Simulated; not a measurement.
# Se_N (+1) in a 32-atom cell of Al3GaN4 (Pm)

Wanted: the geometry of Se_N at charge +1 in Al3GaN4 (Pm), and the states that it brings. We take a cell of 32 host atoms with 1 N taken out and 1 Se put in.

Program: an electronic-structure code. Level of theory: plane-wave PAW DFT, r2SCAN; relaxation and single points of a defect supercell at fixed charge in a uniform background. Results are calculated unless marked as measured.

### 1. Set-up

The cell holds 32 atoms: 12 Al, 4 Ga, 15 N and 1 Se. Its edges and angles: a = 8.028 Å, b = 8.024 Å, c = 8.028 Å, α = 102.2°, β = 134.2°, γ = 95.2°. It derives from Al3GaN4 (space group Pm). Nearest the centre at fractional (0.663, 0.475, 0.812): Se31 at 0.00 Å, Al3 at 1.89 Å, Al1 at 1.89 Å, Al12 at 1.90 Å, Ga16 at 1.94 Å, N27 at 3.05 Å, N25 at 3.05 Å, N20 at 3.07 Å. The cell carries charge +1.

Screening for the image-charge correction: ε∞ = (4.98, 4.78, 4.79), ε0 = (9.91, 8.59, 8.63), computed on the host (DFPT, PBEsol, on the r2SCAN cell), and a cell off the functional's own equilibrium shifts the ionic part.

The cell's shortest repeat is 6.2 Å.

### 2. Relaxing the atoms, r2SCAN

Random displacements of about 0.08 Å break the site symmetry at the start, so that the relaxation can reach a distorted minimum if there is one. Forces are taken on a 2×2×2 shifted mesh. The cell holds 1 electron fewer than the neutral one, with a uniform background that keeps it neutral on the whole.

File qp1.relax/input.yaml:

```yaml
crystal:
  lattice:
    - [-5.04122514, 3.12487158, 5.41018684]
    - [5.03464846, -3.12487158, 5.41031311]
    - [5.04122514, 3.12487158, -5.41018684]
  atoms:
    - { symbol: Al, position: [0.33362917, 0.33372979, 0.50010062] }
    - { symbol: Al, position: [0.33362917, 0.83372979, 0.00010062] }
    - { symbol: Al, position: [0.83362917, 0.33372979, 0.00010062] }
    - { symbol: Al, position: [0.83362917, 0.83372979, 0.50010062] }
    - { symbol: Al, position: [0.16745423, 0.4177931, 0.75033886] }
    - { symbol: Al, position: [0.16745423, 0.9177931, 0.25033886] }
    - { symbol: Al, position: [0.66745423, 0.4177931, 0.25033886] }
    - { symbol: Al, position: [0.66745423, 0.9177931, 0.75033886] }
    - { symbol: Al, position: [0.16581783, 0.16631332, 0.0004955] }
    - { symbol: Al, position: [0.16581783, 0.66631332, 0.5004955] }
    - { symbol: Al, position: [0.66581783, 0.16631332, 0.5004955] }
    - { symbol: Al, position: [0.66581783, 0.66631332, 0.0004955] }
    - { symbol: Ga, position: [0.33310838, 0.08287302, 0.74976464] }
    - { symbol: Ga, position: [0.33310838, 0.58287302, 0.24976464] }
    - { symbol: Ga, position: [0.83310838, 0.08287302, 0.24976464] }
    - { symbol: Ga, position: [0.83310838, 0.58287302, 0.74976464] }
    - { symbol: "N", position: [0.33315521, 0.38851059, 0.05535538] }
    - { symbol: "N", position: [0.33315521, 0.88851059, 0.55535538] }
    - { symbol: "N", position: [0.83315521, 0.38851059, 0.55535538] }
    - { symbol: "N", position: [0.83315521, 0.88851059, 0.05535538] }
    - { symbol: "N", position: [0.33356527, 0.14489514, 0.31132988] }
    - { symbol: "N", position: [0.33356527, 0.64489514, 0.81132988] }
    - { symbol: "N", position: [0.83356527, 0.14489514, 0.81132988] }
    - { symbol: "N", position: [0.83356527, 0.64489514, 0.31132988] }
    - { symbol: "N", position: [0.17034462, 0.23305709, 0.56271247] }
    - { symbol: "N", position: [0.17034462, 0.73305709, 0.06271247] }
    - { symbol: "N", position: [0.67034462, 0.23305709, 0.06271247] }
    - { symbol: "N", position: [0.67034462, 0.73305709, 0.56271247] }
    - { symbol: "N", position: [0.16292579, 0.47462795, 0.31170215] }
    - { symbol: "N", position: [0.16292579, 0.97462795, 0.81170215] }
    - { symbol: Se, position: [0.66292579, 0.47462795, 0.81170215] }
    - { symbol: "N", position: [0.66292579, 0.97462795, 0.31170215] }
  host:
    repeats: [1, 1, 1]
    atoms:
      - { symbol: Al, position: [0.33362917, 0.33372979, 0.50010062] }
      - { symbol: Al, position: [0.33362917, 0.83372979, 0.00010062] }
      # ... 30 more atoms of the perfect host
total_charge: 1
basis:
  ecutwfc: 500
  xc_grid: 2
hamiltonian:
  xc: r2scan
  pseudopotentials: { kind: paw, paw: { folder: soft_1 } }
kpoints:
  mp_grid: { grid: [2, 2, 2], shift: [0.5, 0.5, 0.5] }
scf:
  occupations: { method: fixed }
  max_iter: 100
output:
  forces: true
  charged_corrections:
    epsilon: [4.98, 4.78, 4.79]
    static_epsilon: [9.91, 8.59, 8.63]
    defect_position: [0.662926, 0.474628, 0.811702]
relax:
  f_tol: 0.02
  max_steps: 80
  random_displacement: { amplitude: 0.08, seed: 1807 }
checkpoint:
  write: "../qp1.relax.run"
  compress: false
  write_wavefunctions: true
  write_every: 100000
```

Started as:

```console
$ dft run input.yaml --threads 4 --pin off --max-ram 15073MiB --backend cpu --events-out ev --progress --plain --runs-dir out
```

Numbers of over 12 decimals in the logs are rounded to 6 here.

The program printed:

```text
[... repeated set-up lines and file paths are left out, and long positions are rounded to six places ...]
Engine: dft, x86_64-unknown-linux-gnu
Pseudopotentials: kind: paw
Pseudopotential: Al, paw, valence charge 3, recommended cutoff 500 eV (meta_gga), soft_1/Al.paw
Pseudopotential: Ga, paw, valence charge 13, recommended cutoff 500 eV (meta_gga), soft_1/Ga.paw
Pseudopotential: N, paw, valence charge 5, recommended cutoff 500 eV (meta_gga), soft_1/N.paw
Pseudopotential: Se, paw, valence charge 16, recommended cutoff 500 eV (meta_gga), soft_1/Se.paw
Functional definition: r2SCAN
  parameter k0 = 0.174
  parameter k1 = 0.065
  parameter a1 = 4.9479
  exchange = r2scan_x(k0 = k0, k1 = k1, a1 = a1)
  correlation = r2scan_c
Crystal: 32 atoms, lattice volume = 340.692 Å³
Basis set: ecut = 500 eV, 8651 PW (Γ), exchange–correlation on 120×120×120 points (8 copies of the dense FFT grid, shifted against one another)
Bands: 121, of which v1, the nominal top of the filled ones, is band 89 counted from 1 (88 counted from 0)
Symmetry: 1 space group operations
k-points: 4 of 8 (time reversal used)
Non-local potential: Al, projectors of the file, l = 0: 2, l = 1: 2, l = 2: 1
Non-local potential: Ga, projectors of the file, l = 0: 2, l = 1: 2, l = 2: 3, l = 3: 1
Non-local potential: N, projectors of the file, l = 0: 2, l = 1: 2, l = 2: 1
Non-local potential: Se, projectors of the file, l = 0: 2, l = 1: 2, l = 2: 3, l = 3: 1
PAW form: soft (Blöchl's): semilocal exchange-correlation on the pseudo side does not see the compensation charge
PAW frozen core: Al, regenerated for the run's functional (the file was generated under x = pbe(κ = 0.804, μ = 0.219515), c = pbe(β = 0.066725))
PAW frozen core: Ga, regenerated for the run's functional (the file was generated under x = pbe(κ = 0.804, μ = 0.219515), c = pbe(β = 0.066725))
PAW frozen core: N, regenerated for the run's functional (the file was generated under x = pbe(κ = 0.804, μ = 0.219515), c = pbe(β = 0.066725))
PAW frozen core: Se, regenerated for the run's functional (the file was generated under x = pbe(κ = 0.804, μ = 0.219515), c = pbe(β = 0.066725))
PAW one-centre angular grid: Al, 302 points (default); XC on 160 Gauss nodes
PAW one-centre angular grid: Ga, 590 points (default); XC on 160 Gauss nodes
PAW one-centre angular grid: N, 302 points (default); XC on 160 Gauss nodes
PAW one-centre angular grid: Se, 590 points (default); XC on 160 Gauss nodes
Initial density: superposition of atomic densities (chi_scale 0.1, normalization cell, long waves kept (reshape's long-wave potential 0.09 eV rms))
Initial wavefunctions: pseudopotential atomic-orbital guess
Functional: x = r2scan, c = r2scan; τ floored in thin density (d = 2e-4 eV/Å³)
SCF iter   1: F=—  HF=-32948.914665 eV  |F-HF|=—  |Δ(HF+E_count)|=         —  Δρ=1.40e-1  dr2=6.90e1  dr2_τ=7.17e0  ethr=3.10e-3  ⟨swp⟩=4.2  Hψ=1649  notcnv=0  defer=114
preconditioner: auto → Resta (q_TF=auto, 2.449 Å⁻¹)  ε∞=3.3  [insulator: Δε(μ)=5.386 eV  Ē_g=17.041 eV  n_scr=88 (ndim 8)  ℏωp=26.1 eV  f_vac=0.000  ε∞_Penn≈3.3]
SCF iter   2: F=—  HF=-32931.578099 eV  |F-HF|=—  |Δ(HF+E_count)|=    1.73e1  Δρ=5.27e-2  dr2=6.54e0  dr2_τ=1.33e0  ethr=3.10e-3  ⟨swp⟩=3.0  Hψ=900  notcnv=0  defer=118
SCF iter   3: F=—  HF=-32932.295880 eV  |F-HF|=—  |Δ(HF+E_count)|=   7.18e-1  Δρ=2.32e-2  dr2=1.40e0  dr2_τ=7.61e-2  ethr=3.10e-3  ⟨swp⟩=3.0  Hψ=861  notcnv=0  defer=119
SCF iter   4: F=—  HF=-32932.284555 eV  |F-HF|=—  |Δ(HF+E_count)|=   1.13e-2  Δρ=4.73e-3  dr2=3.79e-2  dr2_τ=3.42e-3  ethr=7.87e-4  ⟨swp⟩=2.0  Hψ=649  notcnv=0  defer=119
SCF iter   5: F=—  HF=-32932.298200 eV  |F-HF|=—  |Δ(HF+E_count)|=   1.36e-2  Δρ=2.02e-3  dr2=1.36e-2  dr2_τ=1.81e-3  ethr=2.13e-5  ⟨swp⟩=3.0  Hψ=745  notcnv=0  defer=120
SCF iter   6: F=—  HF=-32932.291389 eV  |F-HF|=—  |Δ(HF+E_count)|=   6.81e-3  Δρ=3.98e-4  dr2=6.33e-4  dr2_τ=3.27e-5  ethr=7.63e-6  ⟨swp⟩=2.8  Hψ=744  notcnv=0  defer=120
SCF iter   7: F=—  HF=-32932.291431 eV  |F-HF|=—  |Δ(HF+E_count)|=   4.18e-5  Δρ=1.51e-4  dr2=5.35e-5  dr2_τ=3.34e-6  ethr=3.55e-7  ⟨swp⟩=2.0  Hψ=848  notcnv=0  defer=120
SCF iter   8: F=-32932.291434 eV  HF=-32932.291433 eV  |F-HF|=1.30e-6  |Δ(HF+E_count)|=   1.59e-6  Δρ=5.57e-5  dr2=8.58e-6  dr2_τ=4.52e-7  ethr=5.62e-9  ⟨swp⟩=5.0  Hψ=1610  notcnv=0
SCF 1 converged in 8 iterations: F = -32932.291434 eV  dr2 = 8.58e-6
  greatest PAW one-centre occupation: 1.000 electrons in one spin orbital (limit 2), on the Se atom at site 30 (counted from 0), in its partial waves of l = 2
relax step   1: F+E_penalty+E_count = -32932.29143384 eV  Δ(F+E_penalty+E_count) = +0.000e0 eV  max|allowed force component| = 2.077e1 eV/Å  Δτ_max = 0.0000 Å  (8 SCF iters, dr2 threshold 1.00e-5 eV, accepted)
[... the SCF cycles and remarks between the steps are left out from here to the last step ...]
relax step   2: F+E_penalty+E_count = -32942.70146637 eV  Δ(F+E_penalty+E_count) = -1.041e1 eV  max|allowed force component| = 8.110e0 eV/Å  Δτ_max = 0.1949 Å  (6 SCF iters, dr2 threshold 1.00e-4 eV, accepted)
relax step   3: F+E_penalty+E_count = -32946.51497616 eV  Δ(F+E_penalty+E_count) = -3.814e0 eV  max|allowed force component| = 1.792e0 eV/Å  Δτ_max = 0.1967 Å  (6 SCF iters, dr2 threshold 1.00e-4 eV, accepted)
relax step   4: F+E_penalty+E_count = -32946.87066700 eV  Δ(F+E_penalty+E_count) = -3.557e-1 eV  max|allowed force component| = 1.048e0 eV/Å  Δτ_max = 0.2000 Å  (6 SCF iters, dr2 threshold 1.00e-4 eV, accepted)
relax step   5: F+E_penalty+E_count = -32946.92650154 eV  Δ(F+E_penalty+E_count) = -5.583e-2 eV  max|allowed force component| = 3.875e-1 eV/Å  Δτ_max = 0.0960 Å  (5 SCF iters, dr2 threshold 6.87e-5 eV, accepted)
relax step   6: F+E_penalty+E_count = -32946.94494971 eV  Δ(F+E_penalty+E_count) = -1.845e-2 eV  max|allowed force component| = 5.780e-2 eV/Å  Δτ_max = 0.0173 Å  (5 SCF iters, dr2 threshold 2.05e-5 eV, accepted)
SCF iter   1: F=—  HF=-32946.945378 eV  |F-HF|=—  |Δ(HF+E_count)|=         —  Δρ=4.00e-4  dr2=3.17e-4  dr2_τ=4.36e-4  ethr=1.19e-6  ⟨swp⟩=4.0  Hψ=1004  notcnv=0  defer=120
SCF iter   2: F=—  HF=-32946.945376 eV  |F-HF|=—  |Δ(HF+E_count)|=   2.28e-6  Δρ=1.95e-4  dr2=6.98e-5  dr2_τ=1.22e-6  ethr=1.78e-7  ⟨swp⟩=3.0  Hψ=884  notcnv=0  defer=120
SCF iter   3: F=—  HF=-32946.945443 eV  |F-HF|=—  |Δ(HF+E_count)|=   6.69e-5  Δρ=3.62e-5  dr2=4.42e-6  dr2_τ=7.76e-7  ethr=3.92e-8  ⟨swp⟩=2.0  Hψ=693  notcnv=0  defer=103
SCF iter   4: F=—  HF=-32946.945443 eV  |F-HF|=—  |Δ(HF+E_count)|=   1.18e-7  Δρ=1.34e-5  dr2=5.65e-7  dr2_τ=6.71e-8  ethr=2.48e-9  ⟨swp⟩=2.0  Hψ=711  notcnv=0  defer=103
SCF iter   5: F=-32946.945443 eV  HF=-32946.945443 eV  |F-HF|=1.91e-8  |Δ(HF+E_count)|=   1.21e-7  Δρ=4.36e-6  dr2=7.34e-8  dr2_τ=2.66e-9  ethr=5.62e-11  ⟨swp⟩=4.0  Hψ=1466  notcnv=0
SCF 7 converged in 5 iterations: F = -32946.945443 eV  dr2 = 7.34e-8
relax step   7: F+E_penalty+E_count = -32946.94544317 eV  Δ(F+E_penalty+E_count) = -4.935e-4 eV  max|allowed force component| = 1.184e-2 eV/Å  Δτ_max = 0.0027 Å  (5 SCF iters, accepted)
NSCF: frozen V_eff on 4 k-points
the band table was solved once a step of the walk had ended and its energy, with any forces and stress, was formed, with the checks that follow a solve (2657 applications of the Hamiltonian). They found nothing against the state; [...]
iter 1 solved again at ethr=4.13e-11 eV; its pass at ethr=3.10e-3 eV (dr2=7.35e-8 eV) is discarded
SCF iter   1: F=—  HF=-32946.945443 eV  |F-HF|=—  |Δ(HF+E_count)|=         —  Δρ=4.36e-6  dr2=7.34e-8  dr2_τ=2.66e-9  ethr=4.13e-11  ⟨swp⟩=1.0  Hψ=1356  notcnv=0
SCF iter   2: F=-32946.945443 eV  HF=-32946.945443 eV  |F-HF|=2.33e-10  |Δ(HF+E_count)|=  4.66e-10  Δρ=2.63e-6  dr2=2.67e-8  dr2_τ=5.78e-10  ethr=4.12e-11  ⟨swp⟩=3.0  Hψ=1212  notcnv=0
SCF 8 converged in 2 iterations: F = -32946.945443 eV  dr2 = 2.67e-8
NSCF: frozen V_eff on 4 k-points
the band table was solved once a step of the walk had ended and its energy, with any forces and stress, was formed, with the checks that follow a solve (1861 applications of the Hamiltonian). They found nothing against the state; [...]
SCF converged after 2 iterations
Free energy (F): -32946.945443 eV
Harris-Foulkes:  -32946.945443 eV  (|F-HF|=2.33e-10)
Internal energy: -32946.945443 eV  (E = F + TS)
E sigma→0 (E₀):  -32946.945443 eV
Fermi energy:    8.234788 eV
--- Per-component energies (eV) ---
  E_band       = -272.696730
  E_kinetic    = 2850.049916
  E_local      = -12835.242815  (includes V_loc(G=0)·N_el)
  E_nonlocal   = -77.661273
  E_hartree    = 6977.399987
  E_xc         = -1641.333254
  E_vxc        = -1988.544006  (∫ρ·V_xc dr)
  E_paw        = -17837.499804  (= ΣΔE_a)
  E_vpaw       = -2281.551004  (= ΣTr[D̂ρ^β])
  E_aug_tail   = 0.000180  (compensation charges beyond the density's cutoff)
  E_vtau       = 105.451408  (kinetic-family band-sum trace: ∫τ·v_τ [+ j·A + Jᵃ·Aᵃ] dr)
  E_ewald      = -10377.116589
  E_core_change = -5.541791  (= ΣΔE_core)
  E_smearing   = -0.000000  (= −TS)
  E_closure    = 0.000000  (closes the sum)
  E_deformation_potential = 18.088471  (in the stress; not in F)
  Σ components = -32946.945443   (vs F -32946.945443, Δ=0.00e0)
--- Forces (eV/Å), atoms counted from 1 ---
  atom   1  Al    -0.00042924    -0.00293445    -0.00059025
  atom   2  Al    -0.00033444    -0.00026862    -0.00192722
  atom   3  Al    -0.00043720     0.00313495    -0.00080528
  atom   4  Al    -0.00013598     0.00043849    -0.00209179
  atom   5  Al     0.00108960    -0.00155717    -0.00077313
  atom   6  Al    -0.00108068    -0.00071532    -0.00034414
  atom   7  Al     0.00099452     0.00150923    -0.00090913
  atom   8  Al    -0.00106289     0.00047077    -0.00030145
  atom   9  Al     0.00112382     0.00011811     0.00330650
  atom  10  Al     0.00203172     0.00003545     0.00137345
  atom  11  Al    -0.00339516     0.00006223     0.00378925
  atom  12  Al     0.00608396    -0.00005292    -0.00055642
  atom  13  Ga    -0.00115988     0.00020052    -0.00349900
  atom  14  Ga    -0.00106733    -0.00014592     0.00045931
  atom  15  Ga     0.00130745     0.00027058    -0.00118612
  atom  16  Ga    -0.00187983     0.00003537     0.00029136
  atom  17  N      0.00348131     0.00016517    -0.00056155
  atom  18  N      0.00226518    -0.00007359     0.00004524
  atom  19  N      0.00085328    -0.00014875     0.00024879
  atom  20  N      0.00367582     0.00007128     0.00114632
  atom  21  N      0.00425301    -0.00000218    -0.00110729
  atom  22  N      0.00042428     0.00135714    -0.00030175
  atom  23  N      0.00449555    -0.00013557    -0.00120649
  atom  24  N      0.00064622    -0.00147943    -0.00039275
  atom  25  N     -0.00195936    -0.00138711     0.00137625
  atom  26  N     -0.00066592     0.00168099     0.00021420
  atom  27  N     -0.00187440     0.00123602     0.00155736
  atom  28  N     -0.00080061    -0.00155814     0.00056458
  atom  29  N     -0.00166606    -0.00017918    -0.00220624
  atom  30  N      0.00027190    -0.00007324     0.00101215
  atom  31  Se    -0.01175829    -0.00019513     0.00364361
  atom  32  N     -0.00010434     0.00007422     0.00335324
  max |Σ_I F_I| component: 3.62e-3 eV/Å
--- Charged-cell corrections in eV (Makov–Payne, q = +1.000 e, ε = [9.910, 8.590, 8.630]) ---
  F (periodic)     = -32946.945443  (uncorrected; the corrections below are reported, never added to it)
  E_corr1          = +0.324063  (monopole, q²α_M/2ε̄L, of the cell on which ε is isotropic)
  F Makov-Payne    = -32946.621381  (F + E_corr1; no measured alignment; for a localised charge, not one spread in a band: unchecked)
  no potential alignment in this run, which stands beside a crystal: run the host's input off dft write-host-input, and read the two finished runs by dft place-levels (neither reads a slab, a wire or a sheet, whose cell leaves a vacuum)
--- Band table (eV) ---
  k-point 0: bands = ["-38.6079", "-38.6003", "-38.5866", "-38.5743", [... 113 left out ...] "18.5007", "18.6695", "18.7659", "18.9208"]
  k-point 1: bands = ["-38.6079", "-38.6003", "-38.5866", "-38.5743", [... 113 left out ...] "18.7370", "18.8213", "18.8856", "19.0796"]
  [... further k-points left out ...]
--- Relaxed structure (7 steps of the walk, 7 accepted, 0 SCFs on fresh bases) ---
  F+E_penalty+E_count = -32946.94544317 eV   max|allowed force component| = 1.184e-2 eV/Å
  atoms:
    - { symbol: Al, position: [0.288548, 0.305318, 0.454694] }
    - { symbol: Al, position: [0.331760, 0.841851, 0.004127] }
    - { symbol: Al, position: [0.850443, 0.305319, 0.016586] }
    - { symbol: Al, position: [0.837538, 0.841851, 0.509903] }
    - { symbol: Al, position: [0.174214, 0.418444, 0.753278] }
    - { symbol: Al, position: [0.163248, 0.912131, 0.247220] }
    - { symbol: Al, position: [0.664984, 0.418445, 0.244047] }
    - { symbol: Al, position: [0.664731, 0.912131, 0.748703] }
    - { symbol: Al, position: [0.168435, 0.165307, -0.003313] }
    - { symbol: Al, position: [0.163288, 0.664597, 0.501128] }
    - { symbol: Al, position: [0.665872, 0.166232, 0.500174] }
    - { symbol: Al, position: [0.666341, 0.715048, 0.048525] }
    - { symbol: Ga, position: [0.332102, 0.077968, 0.745675] }
    - { symbol: Ga, position: [0.331508, 0.579928, 0.248237] }
    - { symbol: Ga, position: [0.832863, 0.091392, 0.258336] }
    - { symbol: Ga, position: [0.864047, 0.597355, 0.733123] }
    - { symbol: N, position: [0.333479, 0.388829, 0.055164] }
    - { symbol: N, position: [0.331365, 0.883753, 0.552208] }
    - { symbol: N, position: [0.836404, 0.383142, 0.546555] }
    - { symbol: N, position: [0.837278, 0.902488, 0.065028] }
    - { symbol: N, position: [0.328885, 0.135668, 0.300780] }
    - { symbol: N, position: [0.326008, 0.651678, 0.814492] }
    - { symbol: N, position: [0.834706, 0.135667, 0.806599] }
    - { symbol: N, position: [0.837005, 0.651678, 0.325488] }
    - { symbol: N, position: [0.169228, 0.229904, 0.564198] }
    - { symbol: N, position: [0.177221, 0.735276, 0.067534] }
    - { symbol: N, position: [0.665518, 0.229904, 0.060487] }
    - { symbol: N, position: [0.667557, 0.735276, 0.557871] }
    - { symbol: N, position: [0.159396, 0.469733, 0.310158] }
    - { symbol: N, position: [0.165226, 0.977654, 0.812242] }
    - { symbol: Se, position: [0.670534, 0.490866, 0.820152] }
    - { symbol: N, position: [0.663105, 0.972605, 0.309312] }
```

Elapsed: 42 s, on 4 threads of Intel Xeon Platinum 8488C (Sapphire Rapids), shared host; peak memory 1.6 GiB; 2.6 min of CPU time.

Relaxation path:

| step | energy less that of the first step (eV) | largest force component (eV/Å) |
| --- | --- | --- |
| 1 | 0.0000 | 20.7727 |
| 2 | -10.4100 | 8.1097 |
| 3 | -14.2235 | 1.7923 |
| 4 | -14.5792 | 1.0484 |
| 5 | -14.6351 | 0.3875 |
| 6 | -14.6535 | 0.0578 |
| 7 | -14.6540 | 0.0118 |

The atoms that moved most (Å, from the sites as typed, ahead of the random displacement, the mean shift of all atoms taken out):

| atom | dx | dy | dz | length |
| --- | --- | --- | --- | --- |
| Al12 | 0.480 | 0.000 | 0.005 | 0.480 |
| Ga16 | -0.171 | 0.000 | 0.334 | 0.375 |
| Al3 | -0.149 | 0.193 | -0.154 | 0.289 |
| Al1 | -0.149 | -0.193 | -0.154 | 0.289 |
| Se31 | 0.081 | 0.000 | 0.081 | 0.115 |
| N20 | 0.094 | 0.000 | 0.044 | 0.103 |
| N19 | -0.092 | 0.000 | 0.034 | 0.098 |
| N22 | 0.084 | -0.034 | -0.023 | 0.093 |

The relaxed structure:

```xyz
32
Lattice="-5.0412 3.1249 5.4102 5.0346 -3.1249 5.4103 5.0412 3.1249 -5.4102" Properties=species:S:1:pos:R:3 pbc="T T T"
Al    2.3747    1.3685    0.7530
Al    2.5868   -1.5811    6.3272
Al   -2.6665    1.7553    6.1632
Al    2.5867    1.5799    6.3272
Al    5.0259    1.5907   -0.8689
Al    5.0156   -1.5676    4.4806
Al   -0.0153    1.5330    4.5413
Al    5.0156    1.5665    4.4806
Al   -0.0336   -0.0006    1.8235
Al    5.0491   -0.0006    1.7679
Al    0.0016    3.1243    1.7958
Al    0.4855   -0.0006    7.2111
Ga    2.4775    3.1243   -1.8157
Ga    2.4999   -0.0006    3.5881
Ga   -2.4362    3.1243    3.6028
Ga    2.3475    3.1243    3.9402
N     0.5546   -0.0006    3.6094
N     5.5627   -0.0006    3.5866
N     0.4678    3.1243    3.6411
N     0.6506   -0.0006    9.0608
N     0.5414    1.5437    0.8861
N     5.7435    1.5275    0.8830
N     0.5413    4.7049    0.8861
N     0.7023    1.5962    6.2932
N     3.1486    1.5734   -0.8930
N     3.1489   -1.5328    4.5715
N    -1.8926    1.5503    4.5172
N     3.1489    1.5317    4.5715
N     3.1250   -0.0006    1.7258
N     8.1839   -0.0006    1.7889
Se    3.2256    3.1243    1.8463
N     3.1132   -0.0006    7.1762
```

The largest force component ends at 0.0118 eV/Å, within the tolerance of 0.02 eV/Å. The energy fell by 14.65 eV, counted from the randomly displaced start.

Neighbours of Se31 at the end:

| atom | distance (Å) |
| --- | --- |
| Al3 | 2.237 |
| Al1 | 2.237 |
| Ga16 | 2.271 |
| Al12 | 2.302 |
| N20 | 3.056 |
| N29 | 3.129 |
| N24 | 3.133 |
| N22 | 3.133 |
| N27 | 3.149 |
| N25 | 3.149 |
| N26 | 3.157 |
| N28 | 3.157 |

[end of part 1 of 2]

[Logs are printed without paths, hosts, clocks, repeated set-up lines and the standing remarks that a program may print on its own settings, such as how far it seeks lower states.]

[Hosts, paths, dates, database ids (printed as entryN), source tags and the programs' standing remarks are cut or masked in the printed files.]

[A defect's name tells the site on which it was built; relaxed atoms can leave that site.]

[For some hosts the program warned that the k-mesh of the response run may be too coarse for force constants and the static dielectric constant; such warnings are not shown here.]
